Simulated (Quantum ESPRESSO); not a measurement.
# Li2O: heat capacity C_V against temperature, fitted and tested on a withheld row

System: Li2O, 2 Li and 1 O in the cell, space group Fm-3m. Cell as run: a = 3.176, b = 3.176, c = 3.176 Å, angles 60.0, 60.0, 60.0°, 3 atoms. From the study “Li2O (Fm-3m): phonons by linear response”.

Method: DFT LDA, scalar-relativistic, plane waves, PseudoDojo norm-conserving pseudopotentials (Quantum ESPRESSO 7.5). Settings shared by all rows: cutoff 84 Ry, 8×8×8 k-mesh, fixed occupations, 4×4×4 q-mesh, acoustic sum rule “simple”, DOS mesh 17×17×17. These are harmonic frequencies at zero temperature: anharmonic shifts and linewidths and thermal expansion are left out.

Harmonic thermodynamic functions per atom, summed over the density of states scaled to three modes an atom; melting is ignored.

Results; the value marked ? is withheld:

| temperature (K) | heat capacity C_V (J/mol-atom/K) |
| --- | --- |
| 0 | 0.00 |
| 50 | 0.32 |
| 100 | 2.99 |
| 200 | 11.38 |
| 300 | 16.85 |
| 400 | 19.79 |
| 500 | 21.43 |
| 600 | 22.42 |
| 700 | 23.05 |
| 800 | ? |
| 900 | 23.77 |
| 1000 | 23.98 |

Fit the rows given and predict the heat capacity C_V at temperature = 800 K.

**Law.** At high temperature the harmonic heat capacity approaches 3R as C_V = 3R (1 − Θ²/20T²), a straight line in 1/T², with Θ the second-moment Debye temperature. Only rows above 0.85 × 3R are used. In symbols, C_V = c0 + c1 (10⁴/T²), with heat capacity C_V in J/mol-atom/K.

**Fit.** Least squares on 5 rows: the means are 0.0221064 for 10⁴/T² and 22.93 for the value; the sums about the means are Sxx = 5.9706e-4 and Sxy = -0.0508472. So c1 = Sxy/Sxx = -85.1622 and c0 = 22.93 − c1 × 0.0221064 = 24.8126.

| temperature (K) | 10⁴/T² | computed | fit | computed − fit |
| --- | --- | --- | --- | --- |
| 500 | 0.04 | 21.43 | 21.406 | 0.024 |
| 600 | 0.027778 | 22.42 | 22.447 | -0.027 |
| 700 | 0.020408 | 23.05 | 23.075 | -0.025 |
| 900 | 0.012346 | 23.77 | 23.761 | 0.009 |
| 1000 | 0.01 | 23.98 | 23.961 | 0.019 |

The intercept, 24.81, stands against 3R = 24.94 J/(mol K). From the slope, Θ = √(−20 × 10⁴ c1 / c0) = 829 K. The 1/T⁴ term that the line leaves out flattens the slope, so this Θ is somewhat low.

**Prediction.** At temperature = 800 K, 10⁴/T² = 0.015625, so the law predicts 23.482 J/mol-atom/K. The computed value is 23.47 J/mol-atom/K, 0.012 below the prediction (0.1 % of it). The row lies between fitted rows, so this is an interpolation. The miss is smaller than the rms residual of the fit, 0.022.

Wall times in the study that this comes from, which may hold more runs than are used here (LDA, Li2O, 3 atoms, k-mesh 8×8×8, cutoff 84 Ry), on shared hosts:

| program | run | q-mesh | hardware | wall time |
| --- | --- | --- | --- | --- |
| Quantum ESPRESSO's pw.x | SCF | – | 4 MPI ranks of Arm Neoverse V1 | 3.5 s |
| Quantum ESPRESSO's ph.x | phonons by linear response | 4×4×4 | 4 MPI ranks of Arm Neoverse V1 | 22 min |
| Quantum ESPRESSO's matdyn.x | phonon density of states | 4×4×4 | 1 thread of Arm Neoverse V1 | 20 s |

Each time is that of one step. Some steps read the files of earlier runs, which need not all be listed here.

[Hosts, paths, dates, database ids (printed as entryN), source tags and the programs' standing remarks are cut or masked in the printed files.]
